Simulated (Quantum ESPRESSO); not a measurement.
**Energy-loss spectra of C at finite momentum**

What would EELS show for C at finite q?

Method: DFT, PBE, plane waves with norm-conserving potentials (PseudoDojo), scalar-relativistic, Liouville-Lanczos linear response at finite momentum transfer, in Quantum ESPRESSO 7.5.

### 1. The starting structure

The structure is cubic, space group Fd-3m (No. 227). The conventional cell has a = 3.567 Å, b = 3.567 Å, c = 3.567 Å, α = 90.00°, β = 90.00°, γ = 90.00°. C has 4 C at 1.54 Å nearest.

### 2. Ground state

The self-consistent density comes first; it also tells whether there is a gap, which decides the occupations and the need for a Drude term.

This step: DFT, PBE, plane waves with norm-conserving potentials (PseudoDojo), scalar-relativistic, ground state (Quantum ESPRESSO 7.5).

Contents of scf.in:

```
&control
  calculation = 'scf'
  prefix = 'x'
  outdir = './tmp'
  pseudo_dir = './'
  verbosity = 'high'
/
&system
  ibrav = 0
  nat = 2
  ntyp = 1
  ecutwfc = 70
  occupations = 'smearing'
  smearing = 'fd'
  degauss = 0.003675
  nbnd = 8
/
&electrons
  conv_thr = 1e-09
  electron_maxstep = 100
/
ATOMIC_SPECIES
  C 1.0 C.upf
CELL_PARAMETERS angstrom
  0.000000000000 1.783370000000 1.783370000000
  1.783370000000 0.000000000000 1.783370000000
  1.783370000000 1.783370000000 0.000000000000
ATOMIC_POSITIONS crystal
  C 0.750000000000 0.750000000000 0.750000000000
  C 0.500000000000 0.500000000000 0.500000000000
K_POINTS automatic
  11 11 11 0 0 0
```

Run with:

```
> mpirun -n 4 pw.x -nk 4 -in scf.in
```

Log:

```text
for quantum simulation of materials; please cite

     using ibrav=0 with symmetry is DISCOURAGED, use correct ibrav instead

     G-vector sticks info
     --------------------
     sticks:   dense  smooth     PW     G-vecs:    dense   smooth      PW
     Sum         433     433    151                 5985     5985    1139

     Using Slab Decomposition

     bravais-lattice index     =            0
     lattice parameter (alat)  =       4.7660  a.u.
[...]
hartree contribution      =       1.93157650 Ry
     xc contribution           =      -8.67978895 Ry
     ewald contribution        =     -25.57468850 Ry

     convergence has been achieved in   7 iterations

     XML data file, charge density, pseudopotentials, collected wavefunctions

                                        0.00s GPU  (     342 calls)

=------------------------------------------------------------------------------=
   JOB DONE.
=------------------------------------------------------------------------------=
[key lines of the parts left out:]
!    total energy              =     -24.07457409 Ry
the Fermi energy is    15.8182 ev
```

Elapsed: 1.5 s, on 4 MPI ranks of Arm Neoverse V2, shared host; peak memory 0.04 GiB; 5.6 s of CPU time.

Numbers from this step:

* total energy: -24.07 Ry
* gap on the k-mesh: 4.181 eV
* direct gap on the mesh: 5.623 eV

There is a gap, 4.18 eV on this mesh (points off the mesh can give less).

### 3. Ground state with the final occupations

The ground state once more, with the occupations that the first run showed to fit.

Edit scf.in of step 2 so:

```diff
@@ -12,6 +12,3 @@
   ecutwfc = 70
-  occupations = 'smearing'
-  smearing = 'fd'
-  degauss = 0.003675
-  nbnd = 8
+  occupations = 'fixed'
 /
```

Run with:

```
> mpirun -n 4 pw.x -nk 4 -in scf.in
```

Log:

```text
[banner, memory and clock lines left out]

     using ibrav=0 with symmetry is DISCOURAGED, use correct ibrav instead

     G-vector sticks info

     bravais-lattice index     =            0
     lattice parameter (alat)  =       4.7660  a.u.
     unit-cell volume          =      76.5510 (a.u.)^3
     number of atoms/cell      =            2
     number of atomic types    =            1
     number of electrons       =         8.00
     number of Kohn-Sham states=            4
[...]
!    total energy              =     -24.07457409 Ry
     estimated scf accuracy    <          1.1E-10 Ry

     The total energy is the sum of the following terms:
     one-electron contribution =       8.24832158 Ry
     hartree contribution      =       1.93158642 Ry
     xc contribution           =      -8.67979359 Ry
     ewald contribution        =     -25.57468850 Ry

     convergence has been achieved in   8 iterations

     XML data file, charge density, pseudopotentials, collected wavefunctions

                                        0.00s GPU  (     477 calls)
```

Elapsed: 1.4 s, on 4 MPI ranks; peak memory 0.04 GiB.

### 4. Loss function, TDDFT

At finite momentum transfer the loss function −Im 1/ε shows plasmons and single-particle transitions.

This step: DFT, PBE, plane waves with norm-conserving potentials (PseudoDojo), scalar-relativistic, Liouville-Lanczos linear response at finite momentum transfer (Quantum ESPRESSO 7.5).

Contents of eels.in:

```
&lr_input
  prefix = 'x'
  outdir = './tmp'
  restart = .false.
/
&lr_control
  calculator = 'lanczos'
  itermax = 300
  q1 = 0.12042
  q2 = 0.0
  q3 = 0.0
  approximation = 'TDDFT'
  pseudo_hermitian = .true.
/
```

Contents of spectrum.in:

```
&lr_input
  prefix = 'x'
  outdir = './tmp'
  eels = .true.
  itermax0 = 300
  itermax = 20000
  extrapolation = 'osc'
  epsil = 0.02205
  units = 1
  start = 0.0
  end = 40
  increment = 0.08
/
```

Run with:

```
> mpirun -n 4 turbo_eels.x -nk 4 -in eels.in
> turbo_spectrum.x -in spectrum.in
```

Log:

```text
[banner, memory and clock lines left out]

     IMPORTANT: XC functional enforced from input :
     Exchange-correlation= PBE
                           (   1   4   3   4   0   0   0)
     Any further DFT definition will be discarded

     G-vector sticks info

     I. Timrov, N. Vast, R. Gebauer, and S. Baroni,
     Electron energy loss and inelastic x-ray scattering cross sections
     from time-dependent density-functional perturbation theory
     Phys. Rev. B 88, 064301 (2013); ibid. 91, 139901 (2015).

     I. Timrov, N. Vast, R. Gebauer, and S. Baroni,
     to time-dependent density-functional perturbation theory
     Comp. Phys. Commun. 196, 460 (2015).

     O. Motornyi, N. Vast, I. Timrov, O. Baseggio, S. Baroni, and A. Dal Corso
     Electron energy loss spectroscopy of bulk gold with ultrasoft
     pseudopotentials and the Liouville-Lanczos method
     Phys. Rev. B  102, 035156 (2020).

     Using the TDDFT approximation

     Transferred momentum: q = (   0.12042   0.00000   0.00000  ) in units 2*pi/a

     G-vector sticks info

     bravais-lattice index     =            0
     lattice parameter (alat)  =       4.7660  a.u.
     unit-cell volume          =      76.5510 (a.u.)^3
     number of atoms/cell      =            2
     number of atomic types    =            1
     number of electrons       =         8.00
     number of Kohn-Sham states=            4
     kinetic-energy cutoff     =      70.0000  Ry
     charge density cutoff     =     280.0000  Ry
     Exchange-correlation= PBE
                           (   1   4   3   4   0   0   0)

     celldm(1)=   4.766014  celldm(2)=   0.000000  celldm(3)=   0.000000
     celldm(4)=   0.000000  celldm(5)=   0.000000  celldm(6)=   0.000000

     crystal axes: (cart. coord. in units of alat)
               a(1) = (   0.000000   0.707107   0.707107 )
               a(2) = (   0.707107   0.000000   0.707107 )
               a(3) = (   0.707107   0.707107   0.000000 )

     reciprocal axes: (cart. coord. in units 2 pi/alat)
               b(1) = ( -0.707107  0.707107  0.707107 )
               b(2) = (  0.707107 -0.707107  0.707107 )
               b(3) = (  0.707107  0.707107 -0.707107 )

     ./C.upf
     Pseudo is Norm-conserving + core correction, Zval =  4.0
     Generated using ONCVPSP code by D. R. Hamann
     Using radial grid of 1248 points,  4 beta functions with:
                l(1) =   0
                l(2) =   0
                l(3) =   1
                l(4) =   1

     atomic species   valence    mass     pseudopotential
     C                 4.00     1.00000     C ( 1.00)

     48 Sym. Ops., with inversion, found

   Cartesian axes

     site n.     atom                  positions (alat units)
         1        C      tau(   1) = (   1.0606602   1.0606602   1.0606602  )
         2        C      tau(   2) = (   0.7071068   0.7071068   0.7071068  )

     number of k points=   462

     Number of k-points >= 100: set verbosity='high' to print them.

     Dense  grid:     5985 G-vectors     FFT dimensions: (  32,  32,  32)

     The potential is recalculated from file :

     Starting wfcs are    8 atomic wfcs

     Band Structure Calculation
     Davidson diagonalization with overlap

     ethr =  1.00E-11,  avg # of iterations = 12.6

     End of band structure calculation

     Number of k-points >= 100: set verbosity='high' to print the bands.

     highest occupied level (ev):    13.3632

     XML data file, pseudopotentials, collected wavefunctions

     bravais-lattice index     =            0
     lattice parameter (a_0)   =       4.7660  a.u.
     unit-cell volume          =      76.5510 (a.u.)^3
     number of atoms/cell      =            2
     number of atomic types    =            1
     kinetic-energy cut-off    =      70.0000  Ry
     charge density cut-off    =     280.0000  Ry
     Exchange-correlation= PBE
                           (   1   4   3   4   0   0   0)

     celldm(1)=    4.76601  celldm(2)=    0.00000  celldm(3)=    0.00000
     celldm(4)=    0.00000  celldm(5)=    0.00000  celldm(6)=    0.00000

     crystal axes: (cart. coord. in units of a_0)
               a(1) = (  0.0000  0.7071  0.7071 )
               a(2) = (  0.7071  0.0000  0.7071 )
               a(3) = (  0.7071  0.7071  0.0000 )

     reciprocal axes: (cart. coord. in units 2 pi/a_0)
               b(1) = ( -0.7071  0.7071  0.7071 )
               b(2) = (  0.7071 -0.7071  0.7071 )
               b(3) = (  0.7071  0.7071 -0.7071 )

     Atoms inside the unit cell:

   Cartesian axes

     site n.  atom      mass           positions (a_0 units)
        1     C       1.0000   tau( 1) = (    1.06066    1.06066    1.06066  )
        2     C       1.0000   tau( 2) = (    0.70711    0.70711    0.70711  )

      8 Sym.Ops. (no q -> -q+G )

                                    s                        frac. trans.

      isym =  1     identity

 cryst.   s( 1) = (     1          0          0      )
                  (     0          1          0      )
                  (     0          0          1      )

 cart.    s( 1) = (  1.0000000 -0.0000000  0.0000000 )
                  ( -0.0000000  1.0000000  0.0000000 )
                  ( -0.0000000  0.0000000  1.0000000 )

 cryst.   s( 2) = (    -1          0          0      )
                  (    -1          0          1      )
                  (    -1          1          0      )

 cart.    s( 2) = (  1.0000000  0.0000000 -0.0000000 )
                  ( -0.0000000 -1.0000000 -0.0000000 )
                  ( -0.0000000 -0.0000000 -1.0000000 )

 cryst.   s( 3) = (     0         -1          1      )  f =( -0.2500000 )
                  (     0          0          1      )     ( -0.2500000 )
                  (    -1          0          1      )     ( -0.2500000 )

 cart.    s( 3) = (  1.0000000 -0.0000000 -0.0000000 )  f =( -0.3535534 )
                  ( -0.0000000 -0.0000000  1.0000000 )     ( -0.3535534 )
                  ( -0.0000000 -1.0000000  0.0000000 )     ( -0.3535534 )

 cryst.   s( 4) = (     0          1         -1      )  f =( -0.2500000 )
                  (    -1          1          0      )     ( -0.2500000 )
                  (     0          1          0      )     ( -0.2500000 )

 cart.    s( 4) = (  1.0000000  0.0000000  0.0000000 )  f =( -0.3535534 )
                  ( -0.0000000  0.0000000 -1.0000000 )     ( -0.3535534 )
                  ( -0.0000000  1.0000000 -0.0000000 )     ( -0.3535534 )

 cryst.   s( 5) = (     0         -1          1      )  f =( -0.2500000 )
                  (    -1          0          1      )     ( -0.2500000 )
                  (     0          0          1      )     ( -0.2500000 )

 cart.    s( 5) = (  1.0000000 -0.0000000 -0.0000000 )  f =( -0.3535534 )
                  ( -0.0000000  1.0000000 -0.0000000 )     ( -0.3535534 )
                  ( -0.0000000  0.0000000 -1.0000000 )     ( -0.3535534 )

 cryst.   s( 6) = (     0          1         -1      )  f =( -0.2500000 )
                  (     0          1          0      )     ( -0.2500000 )
                  (    -1          1          0      )     ( -0.2500000 )

 cart.    s( 6) = (  1.0000000  0.0000000  0.0000000 )  f =( -0.3535534 )
                  ( -0.0000000 -1.0000000  0.0000000 )     ( -0.3535534 )
                  ( -0.0000000 -0.0000000  1.0000000 )     ( -0.3535534 )

 cryst.   s( 7) = (    -1          0          0      )
                  (    -1          1          0      )
                  (    -1          0          1      )

 cart.    s( 7) = (  1.0000000 -0.0000000  0.0000000 )
                  ( -0.0000000 -0.0000000 -1.0000000 )
                  ( -0.0000000 -1.0000000 -0.0000000 )

 cryst.   s( 8) = (     1          0          0      )
                  (     0          0          1      )
                  (     0          1          0      )

 cart.    s( 8) = (  1.0000000  0.0000000 -0.0000000 )
                  ( -0.0000000  0.0000000  1.0000000 )
                  ( -0.0000000  1.0000000  0.0000000 )

     G cutoff =  161.1050  (   5985 G-vectors)     FFT grid: ( 32, 32, 32)
     number of k points=   462
                       cart. coord. in units 2pi/a_0
        k(    1) = (   0.0000000   0.0000000   0.0000000), wk =   0.0015026
        k(    2) = (   0.1204200   0.0000000   0.0000000), wk =   0.0000000
        k(    3) = (   0.0642824   0.0642824  -0.0642824), wk =   0.0060105
        k(    4) = (   0.1847024   0.0642824  -0.0642824), wk =   0.0000000
        k(    5) = (   0.1285649   0.1285649  -0.1285649), wk =   0.0060105
        k(    6) = (   0.2489849   0.1285649  -0.1285649), wk =   0.0000000
        k(    7) = (   0.1928473   0.1928473  -0.1928473), wk =   0.0060105
        k(    8) = (   0.3132673   0.1928473  -0.1928473), wk =   0.0000000
        k(    9) = (   0.2571297   0.2571297  -0.2571297), wk =   0.0060105
        k(   10) = (   0.3775497   0.2571297  -0.2571297), wk =   0.0000000
        k(   11) = (   0.3214122   0.3214122  -0.3214122), wk =   0.0060105
        k(   12) = (   0.4418322   0.3214122  -0.3214122), wk =   0.0000000
        k(   13) = (   0.1285649  -0.0000000   0.0000000), wk =   0.0015026
        k(   14) = (   0.2489849  -0.0000000   0.0000000), wk =   0.0000000
        k(   15) = (   0.1928473   0.0642824  -0.0642824), wk =   0.0060105
        k(   16) = (   0.3132673   0.0642824  -0.0642824), wk =   0.0000000
[...]
k(  455) = (   0.6428243   0.3856946  -0.0000000), wk =   0.0060105
        k(  456) = (   0.7632443   0.3856946  -0.0000000), wk =   0.0000000
        k(  457) = (  -0.6428243   0.3856946  -0.0000000), wk =   0.0060105
        k(  458) = (  -0.5224043   0.3856946  -0.0000000), wk =   0.0000000
        k(  459) = (  -0.3856946   0.6428243   0.0000000), wk =   0.0060105
        k(  460) = (  -0.2652746   0.6428243   0.0000000), wk =   0.0000000
        k(  461) = (   0.3856946   0.6428243  -0.0000000), wk =   0.0060105
        k(  462) = (   0.5061146   0.6428243  -0.0000000), wk =   0.0000000

     ./C.upf
     Pseudo is Norm-conserving + core correction, Zval =  4.0
     Generated using ONCVPSP code by D. R. Hamann
     Using radial grid of 1248 points,  4 beta functions with:
                l(1) =   0
                l(2) =   0
                l(3) =   1
                l(4) =   1

     LANCZOS LINEAR-RESPONSE SPECTRUM CALCULATION

     Using the pseudo-Hermitian Lanczos algorithm

     Number of Lanczos iterations =    300

     Lanczos iteration:      1
     alpha(00000001)=  0.000000
     beta (00000001)=  0.319860
     gamma(00000001)=  0.319860
     z1=       1  0.000000000000000E+00  0.000000000000000E+00

     Lanczos iteration:      2
     alpha(00000002)=  0.000000
     beta (00000002)=  5.423427
     gamma(00000002)=  5.423427
     z1=       1  0.589775194779637E-01 -0.326859592964167E-18

     Lanczos iteration:      3
     alpha(00000003)=  0.000000
     beta (00000003)= 32.915716
     gamma(00000003)= 32.915716
     z1=       1  0.000000000000000E+00  0.000000000000000E+00

     Lanczos iteration:      4
     alpha(00000004)=  0.000000
     beta (00000004)= 48.268017
     gamma(00000004)= 48.268017
     z1=       1 -0.402189151351250E-01 -0.226006387230552E-15

     Lanczos iteration:      5
     alpha(00000005)=  0.000000
     beta (00000005)= 31.195217
     gamma(00000005)= 31.195217
     z1=       1  0.000000000000000E+00  0.000000000000000E+00

     Lanczos iteration:      6
     alpha(00000006)=  0.000000
     beta (00000006)= 33.837250
     gamma(00000006)= 33.837250
     z1=       1  0.370785983081486E-01  0.924345802604966E-15

     Lanczos iteration:      7
     alpha(00000007)=  0.000000
     beta (00000007)= 29.780222
     gamma(00000007)= 29.780222
     z1=       1  0.000000000000000E+00  0.000000000000000E+00

     Lanczos iteration:      8
     alpha(00000008)=  0.000000
     beta (00000008)= 34.850943
     gamma(00000008)= 34.850943
     z1=       1 -0.316837599099637E-01 -0.172282549008447E-14

     Lanczos iteration:      9
     alpha(00000009)=  0.000000
     beta (00000009)= 32.684237
     gamma(00000009)= 32.684237
     z1=       1  0.000000000000000E+00  0.000000000000000E+00

     Lanczos iteration:     10
     alpha(00000010)=  0.000000
     beta (00000010)= 35.476734
     gamma(00000010)= 35.476734
     z1=       1  0.291898213934094E-01  0.260902843497007E-14

[... 280 further cycles ...]
     Lanczos iteration:    291
     alpha(00000291)=  0.000000
     beta (00000291)= 34.791174
     gamma(00000291)= 34.791174
     z1=       1  0.000000000000000E+00  0.000000000000000E+00

     Lanczos iteration:    292
     alpha(00000292)=  0.000000
     beta (00000292)= 35.026223
     gamma(00000292)= 35.026223
     z1=       1 -0.962733255516816E-03 -0.230455281385860E-15

     Lanczos iteration:    293
     alpha(00000293)=  0.000000
     beta (00000293)= 34.904881
     gamma(00000293)= 34.904881
     z1=       1  0.000000000000000E+00  0.000000000000000E+00

     Lanczos iteration:    294
     alpha(00000294)=  0.000000
     beta (00000294)= 35.190182
     gamma(00000294)= 35.190182
     z1=       1  0.954927709820894E-03  0.177579169534698E-16

     Lanczos iteration:    295
     alpha(00000295)=  0.000000
     beta (00000295)= 34.697021
     gamma(00000295)= 34.697021
     z1=       1  0.000000000000000E+00  0.000000000000000E+00

     Lanczos iteration:    296
     alpha(00000296)=  0.000000
     beta (00000296)= 35.206728
     gamma(00000296)= 35.206728
     z1=       1 -0.941102357187740E-03  0.200708906832021E-15

     Lanczos iteration:    297
     alpha(00000297)=  0.000000
     beta (00000297)= 34.965216
     gamma(00000297)= 34.965216
     z1=       1  0.000000000000000E+00  0.000000000000000E+00

     Lanczos iteration:    298
     alpha(00000298)=  0.000000
     beta (00000298)= 35.194132
     gamma(00000298)= 35.194132
     z1=       1  0.934980770932867E-03 -0.423753850795654E-15

     Lanczos iteration:    299
     alpha(00000299)=  0.000000
     beta (00000299)= 34.765268
     gamma(00000299)= 34.765268
     z1=       1  0.000000000000000E+00  0.000000000000000E+00

     Lanczos iteration:    300
     alpha(00000300)=  0.000000
     beta (00000300)= 35.207773
     gamma(00000300)= 35.207773
     z1=       1 -0.923229253832157E-03  0.647178870289597E-15
     End of Lanczos iterations

     Finished linear response calculation...

                                        0.00s GPU  (     150 calls)
                                        0.00s GPU  (    8700 calls)

     US routines

     EELS routines
                                        0.00s GPU  (     150 calls)
```

Wall time 41 s (4 MPI ranks); peak memory 0.08 GiB; 2.7 min of CPU time.

Numbers from this step:

```
f-sum rule violated by                                    : 35.66 %
centre of weight of the strongest loss peak in the window : 34.22 eV
```

[end of part 1 of 2]

[Machine, clock, banner and «Message from routine» lines are left out of the logs.]

[Logs are printed without paths, hosts, clocks, repeated set-up lines and the standing remarks that a program may print on its own settings, such as how far it seeks lower states.]

[Hosts, paths, dates, database ids (printed as entryN), source tags and the programs' standing remarks are cut or masked in the printed files.]
